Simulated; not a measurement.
# Preparing Ca3Al2N4 (C2/c) as a host crystal, part 4 of 4

Before any defect goes in: Ca3Al2N4 (C2/c) at rest, and how it screens a charge.

Plane-wave PAW DFT, PBEsol; relaxation of the host's cell and atoms; PAW set soft_1 (the session's first sound run).

So far. Step 3 (Dielectric tensors of the host): The principal values of the electronic dielectric tensor are 5.47, 5.64 and 5.68. The principal values of the static dielectric tensor are 16.13, 16.35 and 22.68.

### Step 7. Defect free supercell relaxed from displaced atoms

This step: plane-wave PAW DFT, PBEsol; relaxation of the defect-free supercell from random displacements, a test of the host's stability; PAW set soft_1.

File pristine.rattled/input.yaml:

```yaml
crystal:
  lattice:
    - [-0.195773249, 8.2069059222, 5.4727533108]
    - [10.3059461929, 0.0, 5.4862911762]
    - [10.5017194419, 8.2069059222, 0.0135378654]
  atoms:
    - { symbol: Ca, position: [0.216040106, 0.2379502987, 0.1465316963] }
    - { symbol: Ca, position: [0.216040106, 0.2379502987, 0.6465316963] }
    - { symbol: Ca, position: [0.716040106, 0.7379502987, 0.1465316963] }
    - { symbol: Ca, position: [0.716040106, 0.7379502987, 0.6465316963] }
    - { symbol: Ca, position: [0.283959894, 0.2620497013, 0.3534683037] }
    - { symbol: Ca, position: [0.283959894, 0.2620497013, 0.8534683037] }
    - { symbol: Ca, position: [0.783959894, 0.7620497013, 0.3534683037] }
    - { symbol: Ca, position: [0.783959894, 0.7620497013, 0.8534683037] }
    - { symbol: Ca, position: [0.32426294, 0.92573706, 0.07426294] }
    - { symbol: Ca, position: [0.32426294, 0.92573706, 0.57426294] }
    - { symbol: Ca, position: [0.82426294, 0.42573706, 0.07426294] }
    - { symbol: Ca, position: [0.82426294, 0.42573706, 0.57426294] }
    - { symbol: Ca, position: [0.17573706, 0.57426294, 0.42573706] }
    - { symbol: Ca, position: [0.17573706, 0.57426294, 0.92573706] }
    - { symbol: Ca, position: [0.67573706, 0.07426294, 0.42573706] }
    - { symbol: Ca, position: [0.67573706, 0.07426294, 0.92573706] }
    - { symbol: Ca, position: [0.1034683037, 0.850522101, 0.033959894] }
    - { symbol: Ca, position: [0.1034683037, 0.850522101, 0.533959894] }
    - { symbol: Ca, position: [0.6034683037, 0.350522101, 0.033959894] }
    - { symbol: Ca, position: [0.6034683037, 0.350522101, 0.533959894] }
    - { symbol: Ca, position: [0.3965316963, 0.649477899, 0.466040106] }
    - { symbol: Ca, position: [0.3965316963, 0.649477899, 0.966040106] }
    - { symbol: Ca, position: [0.8965316963, 0.149477899, 0.466040106] }
    - { symbol: Ca, position: [0.8965316963, 0.149477899, 0.966040106] }
    - { symbol: Al, position: [0.4563274755, 0.6330662344, 0.1626499845] }
    - { symbol: Al, position: [0.4563274755, 0.6330662344, 0.6626499845] }
    - { symbol: Al, position: [0.9563274755, 0.1330662344, 0.1626499845] }
    - { symbol: Al, position: [0.9563274755, 0.1330662344, 0.6626499845] }
    - { symbol: Al, position: [0.0436725245, 0.8669337656, 0.3373500155] }
    - { symbol: Al, position: [0.0436725245, 0.8669337656, 0.8373500155] }
    - { symbol: Al, position: [0.5436725245, 0.3669337656, 0.3373500155] }
    - { symbol: Al, position: [0.5436725245, 0.3669337656, 0.8373500155] }
    - { symbol: Al, position: [0.4126499845, 0.9979563056, 0.2063274755] }
    - { symbol: Al, position: [0.4126499845, 0.9979563056, 0.7063274755] }
    - { symbol: Al, position: [0.9126499845, 0.4979563056, 0.2063274755] }
    - { symbol: Al, position: [0.9126499845, 0.4979563056, 0.7063274755] }
    - { symbol: Al, position: [0.0873500155, 0.5020436944, 0.2936725245] }
    - { symbol: Al, position: [0.0873500155, 0.5020436944, 0.7936725245] }
    - { symbol: Al, position: [0.5873500155, 0.0020436944, 0.2936725245] }
    - { symbol: Al, position: [0.5873500155, 0.0020436944, 0.7936725245] }
    - { symbol: "N", position: [0.460876929, 0.5196288902, 0.3592194497] }
    - { symbol: "N", position: [0.460876929, 0.5196288902, 0.8592194497] }
    - { symbol: "N", position: [0.960876929, 0.0196288902, 0.3592194497] }
    - { symbol: "N", position: [0.960876929, 0.0196288902, 0.8592194497] }
    - { symbol: "N", position: [0.2542162754, 0.6672758519, 0.170682126] }
    - { symbol: "N", position: [0.2542162754, 0.6672758519, 0.670682126] }
    - { symbol: "N", position: [0.7542162754, 0.1672758519, 0.170682126] }
    - { symbol: "N", position: [0.7542162754, 0.1672758519, 0.670682126] }
    - { symbol: "N", position: [0.1092194497, 0.4102747311, 0.210876929] }
    - { symbol: "N", position: [0.1092194497, 0.4102747311, 0.710876929] }
    - { symbol: "N", position: [0.6092194497, 0.9102747311, 0.210876929] }
    - { symbol: "N", position: [0.6092194497, 0.9102747311, 0.710876929] }
    - { symbol: "N", position: [0.079317874, 0.3421742533, 0.4957837246] }
    - { symbol: "N", position: [0.079317874, 0.3421742533, 0.9957837246] }
    - { symbol: "N", position: [0.579317874, 0.8421742533, 0.4957837246] }
    - { symbol: "N", position: [0.579317874, 0.8421742533, 0.9957837246] }
    - { symbol: "N", position: [0.3907805503, 0.0897252689, 0.289123071] }
    - { symbol: "N", position: [0.3907805503, 0.0897252689, 0.789123071] }
    - { symbol: "N", position: [0.8907805503, 0.5897252689, 0.289123071] }
    - { symbol: "N", position: [0.8907805503, 0.5897252689, 0.789123071] }
    - { symbol: "N", position: [0.420682126, 0.1578257467, 0.0042162754] }
    - { symbol: "N", position: [0.420682126, 0.1578257467, 0.5042162754] }
    - { symbol: "N", position: [0.920682126, 0.6578257467, 0.0042162754] }
    - { symbol: "N", position: [0.920682126, 0.6578257467, 0.5042162754] }
    - { symbol: "N", position: [0.039123071, 0.9803711098, 0.1407805503] }
    - { symbol: "N", position: [0.039123071, 0.9803711098, 0.6407805503] }
    - { symbol: "N", position: [0.539123071, 0.4803711098, 0.1407805503] }
    - { symbol: "N", position: [0.539123071, 0.4803711098, 0.6407805503] }
    - { symbol: "N", position: [0.2457837246, 0.8327241481, 0.329317874] }
    - { symbol: "N", position: [0.2457837246, 0.8327241481, 0.829317874] }
    - { symbol: "N", position: [0.7457837246, 0.3327241481, 0.329317874] }
    - { symbol: "N", position: [0.7457837246, 0.3327241481, 0.829317874] }
basis:
  ecutwfc: 420
  xc_grid: 2
hamiltonian:
  xc: pbesol
  pseudopotentials: { kind: paw, paw: { folder: soft_1 }, xc_functional: pbe }
kpoints:
  mp_grid: { grid: [1, 1, 1], shift: [0.25, 0.25, 0.25] }
scf:
  occupations: { method: fermi_dirac, width: 0.01 }
  max_iter: 80
output:
  forces: true
relax:
  f_tol: 0.01
  max_steps: 120
  random_displacement: { amplitude: 0.08, seed: 8527 }
checkpoint:
  write: "../pristine.rattled.run"
  compress: false
  write_wavefunctions: false
  write_every: 100000
```

On the command line:

```sh
> dft run input.yaml --threads 4 --pin off --max-ram 7536MiB --backend cpu --events-out ev --progress --plain --runs-dir out
```

Numbers of over 12 decimals in the logs are rounded to 6 here.

The program printed:

```text
[...]
Crystal: 72 atoms, lattice volume = 943.400 Å³
Basis set: ecut = 420 eV, 18479 PW (Γ), exchange–correlation on 144×160×180 points (8 copies of the dense FFT grid, shifted against one another)
Bands: 296, of which v1, the nominal top of the filled ones, is band 224 counted from 1 (223 counted from 0)
Symmetry: 1 space group operations
k-points: 1
[...]
SCF iter   1: F=—  HF=-63656.445370 eV  |F-HF|=—  |Δ(HF+E_count)|=         —  Δρ=5.94e-2  dr2=5.23e1  ethr=3.10e-3  ⟨swp⟩=6.0  Hψ=1181  notcnv=0  defer=51
[...]
SCF iter  10: F=-63638.080609 eV  HF=-63638.080609 eV  |F-HF|=5.93e-8  |Δ(HF+E_count)|=   6.96e-7  Δρ=6.54e-6  dr2=3.62e-7  ethr=5.58e-10  ⟨swp⟩=3.0  Hψ=724  notcnv=0
SCF 1 converged in 10 iterations: F = -63638.080609 eV  dr2 = 3.62e-7
[...]
relax step   1: F+E_penalty+E_count = -63638.08060891 eV  Δ(F+E_penalty+E_count) = +0.000e0 eV  max|allowed force component| = 2.825e0 eV/Å  Δτ_max = 0.0000 Å  (10 SCF iters, dr2 threshold 2.50e-6 eV, accepted)
[...]
relax step   2: F+E_penalty+E_count = -63639.93922299 eV  Δ(F+E_penalty+E_count) = -1.859e0 eV  max|allowed force component| = 1.570e0 eV/Å  Δτ_max = 0.1954 Å  (6 SCF iters, dr2 threshold 1.00e-4 eV, accepted)
relax step   3: F+E_penalty+E_count = -63641.09598325 eV  Δ(F+E_penalty+E_count) = -1.157e0 eV  max|allowed force component| = 6.141e-2 eV/Å  Δτ_max = 0.1167 Å  (6 SCF iters, dr2 threshold 1.00e-4 eV, accepted)
relax step   4: F+E_penalty+E_count = -63641.09600919 eV  Δ(F+E_penalty+E_count) = -2.593e-5 eV  max|allowed force component| = 6.111e-2 eV/Å  Δτ_max = 0.0000 Å  (5 SCF iters, accepted)
relax step   5: F+E_penalty+E_count = -63641.10189652 eV  Δ(F+E_penalty+E_count) = -5.887e-3 eV  max|allowed force component| = 1.274e-2 eV/Å  Δτ_max = 0.0156 Å  (7 SCF iters, dr2 threshold 2.33e-7 eV, accepted)
SCF iter   1: F=—  HF=-63641.102343 eV  |F-HF|=—  |Δ(HF+E_count)|=         —  Δρ=1.29e-4  dr2=2.70e-4  ethr=4.45e-7  ⟨swp⟩=3.0  Hψ=491  notcnv=0  defer=65
[...]
SCF iter   5: F=-63641.102035 eV  HF=-63641.102035 eV  |F-HF|=1.28e-8  |Δ(HF+E_count)|=   6.53e-8  Δρ=2.19e-6  dr2=4.33e-8  ethr=2.23e-11  ⟨swp⟩=3.0  Hψ=748  notcnv=0
SCF 6 converged in 5 iterations: F = -63641.102035 eV  dr2 = 4.33e-8
relax step   6: F+E_penalty+E_count = -63641.10203457 eV  Δ(F+E_penalty+E_count) = -1.381e-4 eV  max|allowed force component| = 7.965e-3 eV/Å  Δτ_max = 0.0025 Å  (5 SCF iters, accepted)
SCF converged after 5 iterations
Free energy (F): -63641.102035 eV
[...]
Internal energy: -63641.102035 eV  (E = F + TS)
E sigma→0 (E₀):  -63641.102035 eV
Fermi energy:    9.727541 eV
[...]
--- Forces (eV/Å), atoms counted from 1 ---
  atom   1  Ca    -0.00172282    -0.00017346    -0.00097396
  atom   2  Ca    -0.00091150     0.00030359    -0.00051013
  atom   3  Ca    -0.00186976     0.00002230    -0.00053053
  atom   4  Ca    -0.00138445     0.00065197     0.00024412
  atom   5  Ca     0.00142189    -0.00003652     0.00097819
  atom   6  Ca     0.00149526    -0.00156511     0.00089349
  atom   7  Ca     0.00223046    -0.00077432     0.00085355
  atom   8  Ca     0.00213834    -0.00050673     0.00021096
  atom   9  Ca     0.00044570     0.00078319     0.00018298
  atom  10  Ca     0.00065952     0.00038607     0.00059291
  atom  11  Ca    -0.00017083     0.00037006     0.00235469
  atom  12  Ca    -0.00018588     0.00086656     0.00129342
  atom  13  Ca    -0.00114988    -0.00069207    -0.00177776
  atom  14  Ca    -0.00016351    -0.00121665    -0.00114392
  atom  15  Ca     0.00059796    -0.00040508    -0.00028992
  atom  16  Ca    -0.00020539    -0.00083852    -0.00119728
  atom  17  Ca     0.00141652     0.00063041    -0.00134537
  atom  18  Ca     0.00195848     0.00106092    -0.00026049
  atom  19  Ca     0.00113720     0.00023320    -0.00081475
  atom  20  Ca     0.00108289     0.00083258    -0.00059043
  atom  21  Ca    -0.00210607    -0.00097407     0.00003267
  atom  22  Ca    -0.00090430    -0.00096402     0.00009942
  atom  23  Ca    -0.00083974    -0.00041947     0.00040687
  atom  24  Ca    -0.00214991    -0.00087445     0.00026820
  atom  25  Al     0.00225847     0.00095467     0.00073456
  atom  26  Al     0.00005547     0.00372764     0.00004217
  atom  27  Al     0.00014149     0.00492658     0.00133107
  atom  28  Al     0.00131288     0.00312169    -0.00036432
  atom  29  Al    -0.00202844    -0.00490992    -0.00056958
  atom  30  Al    -0.00020058    -0.00213878    -0.00014784
  atom  31  Al    -0.00073603     0.00014514     0.00029329
  atom  32  Al    -0.00145657    -0.00318230     0.00036620
  atom  33  Al    -0.00230871    -0.00467691    -0.00049651
  atom  34  Al    -0.00105780    -0.00164754    -0.00002813
  atom  35  Al    -0.00119174    -0.00525953    -0.00043402
  atom  36  Al    -0.00397594    -0.00514976     0.00129761
  atom  37  Al     0.00291981     0.00449063    -0.00014638
  atom  38  Al     0.00280260     0.00796435    -0.00151537
  atom  39  Al     0.00134705     0.00469972     0.00061225
  atom  40  Al     0.00166683     0.00206532     0.00036455
[...]
atom  61  N      0.00043651     0.00072443    -0.00015910
  atom  62  N     -0.00043685    -0.00084397     0.00002446
  atom  63  N     -0.00186382    -0.00067539    -0.00055423
  atom  64  N     -0.00152130    -0.00054536    -0.00198857
  atom  65  N      0.00260583     0.00255509    -0.00238340
  atom  66  N      0.00039098     0.00063578    -0.00068926
  atom  67  N     -0.00001839    -0.00026592    -0.00075308
  atom  68  N      0.00065532     0.00080283    -0.00035675
  atom  69  N     -0.00045981    -0.00020722     0.00037711
  atom  70  N     -0.00030402     0.00057935     0.00032436
  atom  71  N     -0.00097131     0.00067009    -0.00123697
  atom  72  N      0.00137858    -0.00001208     0.00051812
  max |Σ_I F_I| component: 3.62e-5 eV/Å
--- Relaxed structure (6 steps of the walk, 6 accepted, 0 SCFs on fresh bases) ---
  F+E_penalty+E_count = -63641.10203457 eV   max|allowed force component| = 7.965e-3 eV/Å
  atoms:
    - { symbol: Ca, position: [0.217059, 0.238345, 0.145641] }
    - { symbol: Ca, position: [0.217059, 0.238355, 0.645626] }
    - { symbol: Ca, position: [0.717073, 0.738329, 0.145650] }
    - { symbol: Ca, position: [0.717043, 0.738326, 0.645647] }
    - { symbol: Ca, position: [0.284624, 0.262242, 0.352940] }
    - { symbol: Ca, position: [0.284630, 0.262220, 0.852966] }
    - { symbol: Ca, position: [0.784703, 0.762267, 0.352894] }
    - { symbol: Ca, position: [0.784697, 0.762260, 0.852903] }
    - { symbol: Ca, position: [0.325145, 0.926078, 0.073582] }
    - { symbol: Ca, position: [0.325120, 0.926084, 0.573577] }
    - { symbol: Ca, position: [0.825112, 0.426079, 0.073604] }
    - { symbol: Ca, position: [0.825107, 0.426095, 0.573587] }
    - { symbol: Ca, position: [0.176601, 0.574531, 0.424988] }
    - { symbol: Ca, position: [0.176601, 0.574506, 0.924988] }
    - { symbol: Ca, position: [0.676592, 0.074498, 0.424980] }
    - { symbol: Ca, position: [0.676617, 0.074500, 0.924985] }
    - { symbol: Ca, position: [0.104633, 0.850996, 0.033171] }
    - { symbol: Ca, position: [0.104573, 0.850955, 0.533211] }
    - { symbol: Ca, position: [0.604573, 0.350942, 0.033240] }
    - { symbol: Ca, position: [0.604552, 0.350940, 0.533240] }
    - { symbol: Ca, position: [0.397166, 0.649668, 0.465336] }
    - { symbol: Ca, position: [0.397167, 0.649666, 0.965328] }
    - { symbol: Ca, position: [0.897117, 0.149647, 0.465343] }
    - { symbol: Ca, position: [0.897162, 0.149677, 0.965322] }
    - { symbol: Al, position: [0.457222, 0.633336, 0.161939] }
    - { symbol: Al, position: [0.457203, 0.633353, 0.661933] }
    - { symbol: Al, position: [0.957204, 0.133367, 0.161917] }
    - { symbol: Al, position: [0.957213, 0.133367, 0.661916] }
    - { symbol: Al, position: [0.044522, 0.867262, 0.336632] }
    - { symbol: Al, position: [0.044506, 0.867244, 0.836637] }
    - { symbol: Al, position: [0.544484, 0.367234, 0.336646] }
    - { symbol: Al, position: [0.544490, 0.367224, 0.836659] }
    - { symbol: Al, position: [0.413546, 0.998365, 0.205470] }
    - { symbol: Al, position: [0.413538, 0.998370, 0.705457] }
    - { symbol: Al, position: [0.913552, 0.498363, 0.205478] }
    - { symbol: Al, position: [0.913524, 0.498361, 0.705488] }
    - { symbol: Al, position: [0.088182, 0.502248, 0.293090] }
    - { symbol: Al, position: [0.088181, 0.502266, 0.793060] }
    - { symbol: Al, position: [0.588176, 0.002225, 0.293094] }
    - { symbol: Al, position: [0.588185, 0.002221, 0.793101] }
    - { symbol: N, position: [0.461574, 0.519787, 0.358575] }
    - { symbol: N, position: [0.461574, 0.519786, 0.858574] }
    - { symbol: N, position: [0.961590, 0.019807, 0.358557] }
    - { symbol: N, position: [0.961588, 0.019800, 0.858560] }
    - { symbol: N, position: [0.255197, 0.667355, 0.170044] }
    - { symbol: N, position: [0.255189, 0.667381, 0.670023] }
    - { symbol: N, position: [0.755196, 0.167361, 0.170020] }
    - { symbol: N, position: [0.755186, 0.167372, 0.670030] }
    - { symbol: N, position: [0.110275, 0.410780, 0.209989] }
    - { symbol: N, position: [0.110280, 0.410810, 0.709957] }
    - { symbol: N, position: [0.610274, 0.910776, 0.209975] }
    - { symbol: N, position: [0.610307, 0.910814, 0.709936] }
    - { symbol: N, position: [0.080128, 0.342495, 0.495046] }
    - { symbol: N, position: [0.080121, 0.342496, 0.995027] }
    - { symbol: N, position: [0.580135, 0.842480, 0.495042] }
    - { symbol: N, position: [0.580147, 0.842472, 0.995040] }
    - { symbol: N, position: [0.391435, 0.089795, 0.288603] }
    - { symbol: N, position: [0.391402, 0.089765, 0.788636] }
    - { symbol: N, position: [0.891444, 0.589824, 0.288589] }
    - { symbol: N, position: [0.891442, 0.589805, 0.788594] }
    - { symbol: N, position: [0.421585, 0.158091, 0.003523] }
    - { symbol: N, position: [0.421584, 0.158098, 0.503521] }
    - { symbol: N, position: [0.921592, 0.658110, 0.003529] }
    - { symbol: N, position: [0.921595, 0.658133, 0.503519] }
    - { symbol: N, position: [0.040169, 0.980835, 0.139963] }
    - { symbol: N, position: [0.040129, 0.980802, 0.640008] }
    - { symbol: N, position: [0.540129, 0.480777, 0.140028] }
    - { symbol: N, position: [0.540108, 0.480781, 0.640032] }
    - { symbol: N, position: [0.246526, 0.833244, 0.328545] }
    - { symbol: N, position: [0.246528, 0.833238, 0.828528] }
    - { symbol: N, position: [0.746514, 0.333264, 0.328530] }
    - { symbol: N, position: [0.746521, 0.333232, 0.828534] }
```

It took 54 s on 4 threads of Arm Neoverse V2, shared host; peak memory 1.7 GiB.

Relaxation path:

```csv
step,energy less that of the first step (eV),largest force component (eV/Å)
1,0.0000,2.8251
2,-1.8586,1.5700
3,-3.0154,0.0614
4,-3.0154,0.0611
5,-3.0213,0.0127
6,-3.0214,0.0080
```

The relaxation ends 42 meV an atom lower than the displaced start, with a largest force component of 0.0080 eV/Å.

### Step 8. Results

```
primitive cell vectors, lengths                                      : 6.664, 6.664, 5.476 Å
electronic dielectric constant                                       : principal values (5.47, 5.64, 5.68)
static dielectric constant                                           : principal values (16.13, 16.35, 22.68)
gap on the k-mesh of the response run (PBEsol)                       : 2.49 eV
supercell relaxed in its symmetry less the displaced and relaxed one : 0.000 eV
energy an atom at one point at (¼, ¼, ¼) less that on the dense mesh : 0.005 eV
```

What this shows: Step 7: The energy fell by 3.021 eV from the randomly displaced start; the atoms end within 0.005 Å of the sites as typed, once the mean shift is taken out. The displaced cell ends within 0.01 eV of the symmetric one relaxed in its symmetry, so no lower structure shows in this supercell. The k-mesh can miss the band edges, so this gap is an upper bound at this level. All at zero temperature.

[Logs are printed without paths, hosts, clocks, repeated set-up lines and the standing remarks that a program may print on its own settings, such as how far it seeks lower states.]

[Hosts, paths, dates, database ids (printed as entryN), source tags and the programs' standing remarks are cut or masked in the printed files.]

[Runs of the host that timed out are not shown.]

[For some hosts the program warned that the k-mesh of the response run may be too coarse for force constants and the static dielectric constant; such warnings are not always shown.]
